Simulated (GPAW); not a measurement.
## Quasiparticle gap of Li3OBr (Pm-3m) in GPAW

Aim: the G0W0 gap of Li3OBr (Pm-3m) on LDA, step by step.

Program: GPAW 26.7.0. Level of theory: LDA and many-body steps on it, plane waves. Results are calculated unless marked as measured.

### 1. The structure

It takes space group Pm-3m (No. 221, cubic). The conventional cell has a = 3.949 Å, b = 3.949 Å, c = 3.949 Å, α = 90.00°, β = 90.00°, γ = 90.00°. Nearest to Li lie 2 O at 1.97 Å and 8 Li at 2.79 Å and 4 Br at 2.79 Å. Nearest to Br lie 12 Li at 2.79 Å. Nearest to O lie 6 Li at 1.97 Å. Farther neighbours and most contacts between anions are not listed.

As a file:

```
Li Br O
1.0
     3.94864    0.00000    0.00000
     0.00000    3.94864    0.00000
     0.00000    0.00000    3.94864
Li Br O
3 1 1
Direct
  0.50000 0.00000 0.00000
  0.00000 0.00000 0.50000
  0.00000 0.50000 0.00000
  0.50000 0.50000 0.50000
  0.00000 0.00000 0.00000
```

The cell and positions are those that the Materials Project relaxed with its own functionals (PBE, PBE+U or r2SCAN), kept fixed.

### 2. Ground state

This step: GPAW 26.7.0; DFT, LDA, plane waves, PAW.

The ground-state density comes first.

Input file run.py:

```python
import json
import numpy as np
from gpaw.mpi import world
from ase import Atoms
from gpaw import GPAW, PW, FermiDirac

atoms = Atoms(['Li', 'Li', 'Li', 'Br', 'O'],
    cell=[[3.9486430000, 0.0000000000, 0.0000000000],
      [0.0000000000, 3.9486430000, 0.0000000000],
      [0.0000000000, 0.0000000000, 3.9486430000]],
    scaled_positions=[[0.5000000000, 0.0000000000, 0.0000000000],
      [0.0000000000, 0.0000000000, 0.5000000000],
      [0.0000000000, 0.5000000000, 0.0000000000],
      [0.5000000000, 0.5000000000, 0.5000000000],
      [0.0000000000, 0.0000000000, 0.0000000000]],
    pbc=(True, True, True))
calc = GPAW(mode=PW(600),
    xc='LDA',
    kpts={'size': (6, 6, 6), 'gamma': True},
    occupations=FermiDirac(0.001),
    nbands=-8,
    convergence={'density': 1e-6, 'bands': -3},
    maxiter=100,
    txt='gs.txt')
atoms.calc = calc
res = {'energy': atoms.get_potential_energy()}
kpts = calc.get_ibz_k_points()
res['kpts'] = kpts
res['eigenvalues'] = [calc.get_eigenvalues(kpt=k) for k in range(len(kpts))]
res['n_electrons'] = calc.get_number_of_electrons()
calc.write('gs.gpw')

if world.rank == 0:
    with open('result.json', 'w') as f:
        json.dump(res, f, default=lambda x: x.tolist())
```

On the command line:

```bash
$ mpirun -n 4 gpaw python run.py
```

Numbers of over 12 decimals in the logs are rounded to 6 here.

What it wrote:

```text
__  _  _
 | _ |_)|_||  |
 |__||  | ||/\| - 26.7.0

Input parameters:
  mode=PW(ecut=600.0),
  convergence={'density': 1e-06, 'bands': -3},
  kpts=MonkhorstPack(size=(6, 6, 6), gamma=True),
  maxiter=100,
  nbands=-8,
  occupations=Occupations(name='fermi-dirac', width=0.001, fixmagmom=False),
  xc=XC(name='LDA')
  [... matrices ...]
Diagonalizing LCAO Hamiltonian
Converting LCAO to pw mode
   .---------.
  /|         |
 * |         |
 | |   Br    |
 | |         |
 Li.---------.
 |/i        /
 O----Li---*

Atoms  # Å, Bohr magnetons
|   | symbol |        x |        y |        z |    initial magnetic moments |
| 0 |     Li | 1.974322 | 0.000000 | 0.000000 | ( 0.0000,  0.0000,  0.0000) |
| 1 |     Li | 0.000000 | 0.000000 | 1.974322 | ( 0.0000,  0.0000,  0.0000) |
| 2 |     Li | 0.000000 | 1.974322 | 0.000000 | ( 0.0000,  0.0000,  0.0000) |
| 3 |     Br | 1.974322 | 1.974322 | 1.974322 | ( 0.0000,  0.0000,  0.0000) |
| 4 |      O | 0.000000 | 0.000000 | 0.000000 | ( 0.0000,  0.0000,  0.0000) |

Unit cell  # Å
| periodic |        x |        y |        z |  lengths |    angles |
|      yes | 3.948643 | 0.000000 | 0.000000 | 3.948643 | 90.000000 |
|      yes | 0.000000 | 3.948643 | 0.000000 | 3.948643 | 90.000000 |
|      yes | 0.000000 | 0.000000 | 3.948643 | 3.948643 | 90.000000 |

Number of symmetries: 48
Symmetry operations  # r_c * U_cc + t_c -> r_c
|    | kind |            matrix            |
|  0 |  E   |  1, 0, 0,  0, 1, 0,  0, 0, 1 |
|  1 |  σ   |  1, 0, 0,  0, 1, 0,  0, 0,-1 |
|  2 |  σ   |  1, 0, 0,  0, 0, 1,  0, 1, 0 |
|  3 |  C4  |  1, 0, 0,  0, 0, 1,  0,-1, 0 |
|  4 |  C4  |  1, 0, 0,  0, 0,-1,  0, 1, 0 |
|  5 |  σ   |  1, 0, 0,  0, 0,-1,  0,-1, 0 |
|  6 |  σ   |  1, 0, 0,  0,-1, 0,  0, 0, 1 |
|  7 |  C2  |  1, 0, 0,  0,-1, 0,  0, 0,-1 |
|  8 |  σ   |  0, 1, 0,  1, 0, 0,  0, 0, 1 |
|  9 |  C2  |  0, 1, 0,  1, 0, 0,  0, 0,-1 |
| 10 |  C3  |  0, 1, 0,  0, 0, 1,  1, 0, 0 |
| 11 |  S6  |  0, 1, 0,  0, 0, 1, -1, 0, 0 |
| 12 |  S6  |  0, 1, 0,  0, 0,-1,  1, 0, 0 |
| 13 |  C3  |  0, 1, 0,  0, 0,-1, -1, 0, 0 |
| 14 |  C4  |  0, 1, 0, -1, 0, 0,  0, 0, 1 |
| 15 |  S4  |  0, 1, 0, -1, 0, 0,  0, 0,-1 |
| 16 |  C3  |  0, 0, 1,  1, 0, 0,  0, 1, 0 |
| 17 |  S6  |  0, 0, 1,  1, 0, 0,  0,-1, 0 |
| 18 |  σ   |  0, 0, 1,  0, 1, 0,  1, 0, 0 |
| 19 |  C4  |  0, 0, 1,  0, 1, 0, -1, 0, 0 |
| 20 |  C2  |  0, 0, 1,  0,-1, 0,  1, 0, 0 |
| 21 |  S4  |  0, 0, 1,  0,-1, 0, -1, 0, 0 |
| 22 |  S6  |  0, 0, 1, -1, 0, 0,  0, 1, 0 |
| 23 |  C3  |  0, 0, 1, -1, 0, 0,  0,-1, 0 |
| 24 |  S6  |  0, 0,-1,  1, 0, 0,  0, 1, 0 |
| 25 |  C3  |  0, 0,-1,  1, 0, 0,  0,-1, 0 |
| 26 |  C4  |  0, 0,-1,  0, 1, 0,  1, 0, 0 |
| 27 |  σ   |  0, 0,-1,  0, 1, 0, -1, 0, 0 |
| 28 |  S4  |  0, 0,-1,  0,-1, 0,  1, 0, 0 |
| 29 |  C2  |  0, 0,-1,  0,-1, 0, -1, 0, 0 |
| 30 |  C3  |  0, 0,-1, -1, 0, 0,  0, 1, 0 |
| 31 |  S6  |  0, 0,-1, -1, 0, 0,  0,-1, 0 |
| 32 |  C4  |  0,-1, 0,  1, 0, 0,  0, 0, 1 |
| 33 |  S4  |  0,-1, 0,  1, 0, 0,  0, 0,-1 |
| 34 |  S6  |  0,-1, 0,  0, 0, 1,  1, 0, 0 |
| 35 |  C3  |  0,-1, 0,  0, 0, 1, -1, 0, 0 |
| 36 |  C3  |  0,-1, 0,  0, 0,-1,  1, 0, 0 |
| 37 |  S6  |  0,-1, 0,  0, 0,-1, -1, 0, 0 |
| 38 |  σ   |  0,-1, 0, -1, 0, 0,  0, 0, 1 |
| 39 |  C2  |  0,-1, 0, -1, 0, 0,  0, 0,-1 |
| 40 |  σ   | -1, 0, 0,  0, 1, 0,  0, 0, 1 |
| 41 |  C2  | -1, 0, 0,  0, 1, 0,  0, 0,-1 |
| 42 |  C2  | -1, 0, 0,  0, 0, 1,  0, 1, 0 |
| 43 |  S4  | -1, 0, 0,  0, 0, 1,  0,-1, 0 |
| 44 |  S4  | -1, 0, 0,  0, 0,-1,  0, 1, 0 |
| 45 |  C2  | -1, 0, 0,  0, 0,-1,  0,-1, 0 |
| 46 |  C2  | -1, 0, 0,  0,-1, 0,  0, 0, 1 |
| 47 |  i   | -1, 0, 0,  0,-1, 0,  0, 0,-1 |

BZ-sampling:
  Number of BZ points: 216
  Number of IBZ points: 20

  Monkhorst-Pack size: [6, 6, 6]
  Monkhorst-Pack shift: [0.083333, 0.083333, 0.083333]

K-points  # in reciprocal-cell coordinates
|     |                                coordinates |     weight |
|   0 | (  0.00000000,   0.00000000,   0.00000000) | 0.00462963 |
|   1 | (  0.16666667,   0.00000000,   0.00000000) | 0.02777778 |
|   2 | (  0.16666667,   0.16666667,   0.00000000) | 0.05555556 |
|   3 | (  0.16666667,   0.16666667,   0.16666667) | 0.03703704 |
|   4 | (  0.33333333,   0.00000000,   0.00000000) | 0.02777778 |
|   5 | (  0.33333333,   0.16666667,   0.00000000) | 0.11111111 |
|   6 | (  0.33333333,   0.16666667,   0.16666667) | 0.11111111 |
|   7 | (  0.33333333,   0.33333333,   0.00000000) | 0.05555556 |
|   8 | (  0.33333333,   0.33333333,   0.16666667) | 0.11111111 |
|   9 | (  0.33333333,   0.33333333,   0.33333333) | 0.03703704 |
| ... |                                            |            |
|  19 | (  0.50000000,   0.50000000,   0.50000000) | 0.00462963 |

Plane wave coefficients: 2103
Cutoff: 600.0 eV

Spin-components: 1 (collinear spins)
Bands:           16
Projectors:      19
Spin-degeneracy: 2
Datatype:        complex128

  Storage: CPU
  Wave functions: 10_767_360 bytes (2_691_840 per core)
  Projectors: 18_169_920 bytes (4_542_480 per core)
  [... matrices ...]
Parallelization:
  kpt:    4
  domain: 1
  band:   1

Density:
  Valence electrons: 16.0
  Components: 1
  Grid points: [24 24 24]
  Charge: 0.0  # |e|

Potential:
  Grid points: [24 24 24]

species:
  Li:
    name:    Lithium
    Z:       3.0
    valence: 1
    core:    2
    charge:  0.0  # [|e|]
    compensation charges:
      type: gauss
      rc: 0.33  # [Å]
      lmax: 2
    cutoffs:
      filter: 1.91  # [Å]
      core: 2.55  # [Å]
    projectors
    | kind |    occ | energy [eV] | rcut [Å] |
    |   2s |  1.000 |      -2.874 |    1.058 |
    |   2p |  0.000 |      -1.126 |    1.058 |
    |    s |        |      24.338 |    1.058 |

    Using partial waves for Li as LCAO basis

  Br:
    name:    Bromine
    Z:       35.0
    valence: 7
    core:    28
    charge:  0.0  # [|e|]
    compensation charges:
      type: gauss
      rc: 0.35  # [Å]
      lmax: 2
    cutoffs:
      filter: 1.98  # [Å]
      core: 2.38  # [Å]
    projectors
    | kind |    occ | energy [eV] | rcut [Å] |
    |   4s |  2.000 |     -20.306 |    1.111 |
    |   4p |  5.000 |      -8.003 |    1.111 |
    |    s |        |       6.906 |    1.111 |
    |    p |        |      19.208 |    1.111 |
    |    d |        |       0.000 |    1.111 |

    Using partial waves for Br as LCAO basis

  O:
    name:    Oxygen
    Z:       8.0
    valence: 6
    core:    2
    charge:  0.0  # [|e|]
    compensation charges:
      type: gauss
      rc: 0.21  # [Å]
      lmax: 2
    cutoffs:
      filter: 1.17  # [Å]
      core: 0.83  # [Å]
    projectors
    | kind |    occ | energy [eV] | rcut [Å] |
    |   2s |  2.000 |     -23.752 |    0.688 |
    |   2p |  4.000 |      -9.195 |    0.598 |
    |    s |        |       3.459 |    0.688 |
    |    p |        |      18.016 |    0.598 |
    |    d |        |       0.000 |    0.619 |

    Using partial waves for O as LCAO basis

Reference energy: -73439.278844  # eV

eigensolver:
  PPCG
  Converge bands: -3
  niter=2

density mixing:
  MSR1-Mixer
  Pratt-step length: 0.05
  Maximum mixing coefficient: 0.75
  Old densities: 10
  SVD Regularization: 0.005
  Good broyden scale: 1.0
  Trust region scale: 1.0
  Backstep threshold: 4.0
  History deletion threshold: 6.0
  Fourier metric: weight=20.0, sigma=0.015

occupation numbers:
  Fermi-Dirac:
    width: 0.0010  # eV

poisson solver:
  ecut: 4800.0  # eV

xc functional:
  name: None

Initialization done in: 1.102 s

convergence criteria:
- Maximum integral of absolute [dens]ity change: 1e-06 electrons / valence electron
- Maximum [total energy] change in last 3 cyles: 0.0005 eV / valence electron
- Maximum integral of absolute [eigenst]ate change: 4e-08 eV^2 / valence electron
maximum number of iterations: 100

SCF iterations
|iter     |     time |      energy | eigst |  dens |
|iter:   1|  |  -25.947821 | +0.67 |       |
|iter:   2|  |  -25.131999 | -1.13 | -0.86 |
|iter:   3|  |  -23.013452 | -0.75 | -0.90 |
|iter:   4|  |  -22.926943 | -2.18 | -1.26 |
|iter:   5|  |  -22.893608 | -2.59 | -1.51 |
|iter:   6|  |  -22.893024 | -4.02 | -2.25 |
|iter:   7|  |  -22.893061c| -4.59 | -2.67 |
|iter:   8|  |  -22.893018c| -5.43 | -3.19 |
|iter:   9|  |  -22.893018c| -7.78c| -4.53 |
|iter:  10|  |  -22.893018c| -8.51c| -5.06 |
|iter:  11|  |  -22.893018c| -9.74c| -5.93 |
|iter:  12|  |  -22.893018c|-10.46c| -6.96c|

Converged in 12 steps
SCF loop duration: 2.595 s (0.216 s/step)
Energy contributions relative to reference atoms: (reference = -73439.278844)
  [... matrices ...]
Energy contributions:
  Kinetic:          25.958748
  Coulomb:         -24.460339
  Zero:              0.124828
  External:          0.000000
  Xc:              -24.516255
  Entropy:          -0.000000
  Spinorbit:         0.000000
  ----------------------------
  Free energy:     -22.893018
  Extrapolated:    -22.893018

dipole moment: (-15.606424, -15.606424, -15.606424)  # |e|*Ang

Fermi level: 4.294
Eigenvalues  # (at kpt = [0.000, 0.000, 0.000])
| band index |      eig [eV] | occ [0-2] |
|          0 |       -13.010 |     2.000 |
|          1 |       -12.026 |     2.000 |
|          2 |        -0.874 |     2.000 |
|          3 |        -0.874 |     2.000 |
|          4 |        -0.874 |     2.000 |
|          5 |         1.675 |     2.000 |
|          6 |         1.675 |     2.000 |
|          7 |         1.675 |     2.000 |
|          8 |         6.562 |     0.000 |
|          9 |        13.540 |     0.000 |
|         10 |        13.540 |     0.000 |
|         11 |        13.540 |     0.000 |
|         12 |        13.916 |     0.000 |
|         13 |        13.916 |     0.000 |
|         14 |        13.916 |     0.000 |
|         15 |        22.771 |     0.000 |

Gap: 4.232 eV
Transition (v -> c):
  (s=0, k=16, n=7, [0.50, 0.50, 0.00]) -> (s=0, k=16, n=8, [0.50, 0.50, 0.00])
No difference between direct/indirect transitions
# Writing to gs.gpw (mode='')
  [... matrices ...]
```

The job ended after 5.3 s (4 MPI ranks of Arm Neoverse V2, shared host; peak memory 0.67 GiB; 21 s of CPU time).

Numbers from this step:

- total energy: -22.89 eV
- gap: 4.232 eV
- k of the valence top: 0.5, 0.5, 0
- k of the conduction bottom: 0.5, 0.5, 0
- least direct gap: 4.232 eV

The gap is direct, at (0.500, 0.500, 0.000).

### 3. Empty states on the mesh, 4×4×4 mesh, 405 bands

The sums over transitions need many empty states on a uniform mesh; this step solves for them.

Input file run.py:

```python
import json
import numpy as np
from gpaw.mpi import world
from gpaw import GPAW

calc = GPAW('gs.gpw').fixed_density(kpts={'size': (4, 4, 4), 'gamma': True},
    parallel={'domain': 1, 'band': 1},
    txt='nscf.txt')
calc.diagonalize_full_hamiltonian(nbands=405)
calc.write('full.gpw', mode='all')
res = {}
kpts = calc.get_ibz_k_points()
res['kpts'] = kpts
res['eigenvalues'] = [calc.get_eigenvalues(kpt=k) for k in range(len(kpts))]
res['n_electrons'] = calc.get_number_of_electrons()

if world.rank == 0:
    with open('result.json', 'w') as f:
        json.dump(res, f, default=lambda x: x.tolist())
```

On the command line:

```bash
$ mpirun -n 4 gpaw python run.py
```

What it wrote:

```text
Diagonalizing LCAO Hamiltonian
Converting LCAO to pw mode
convergence criteria:
- Maximum integral of absolute [eigenst]ate change: 4e-08 eV^2 / valence electron
maximum number of iterations: 100

SCF iterations
|iter     |     time |      energy | eigst |  dens |
|iter:   1|  |             | +0.83 |       |
|iter:   2|  |             | -1.34 |       |
|iter:   3|  |             | -2.97 |       |
|iter:   4|  |             | -4.04 |       |
|iter:   5|  |             | -5.94 |       |
|iter:   6|  |             | -7.41c|       |
SCF steps: 6
  __  _  _
 | _ |_)|_||  |
 |__||  | ||/\| - 26.7.0

Input parameters:
  mode=PW(ecut=600.0),
  convergence={'density': 1e-06, 'bands': -3},
  gpts=array([24, 24, 24]),
  kpts=MonkhorstPack(size=(4, 4, 4), gamma=True),
  maxiter=100,
  nbands=16,
  occupations=Occupations(name='fermi-dirac', width=0.001, fixmagmom=False),
  parallel={'domain': 1, 'band': 1},
  xc=XC(name='LDA')
Matrix size: 2103x2103
# Writing to full.gpw (mode='all')
  [... matrices ...]

timing:  # [seconds]
  Total: 25.600  # ━━━━━━━━━━━━━━━━━━━━━━━━━━━━━━━━━━━━━━━━━━━━━━━━━━━━━━━━━━
```

The job ended after 29 s (4 MPI ranks; peak memory 2 GiB; 1.9 min of CPU time).

Numbers from this step:

```yaml
gap: 4.232 eV
k_of_the_valence_top: 0.5, 0.5, 0
k_of_the_conduction_bottom: 0.5, 0.5, 0
least_direct_gap: 4.232 eV
k_points_computed: 10
lowest_point_of_the_top_converged_band_above_the_valence_top: 190.5615 eV
```

On this mesh the gap is 4.232 eV.

[end of part 1 of 2]

[Paths, hosts, dates, memory and timing lines, banners, echoed tables and standing remarks are left out of the program output.]

[Logs are printed without paths, hosts, clocks, repeated set-up lines and the standing remarks that a program may print on its own settings, such as how far it seeks lower states.]

[Runs of the session that timed out or met a known fault of the program may be left out.]

[Hosts, paths, dates, database ids (printed as entryN), source tags and the programs' standing remarks are cut or masked in the printed files.]
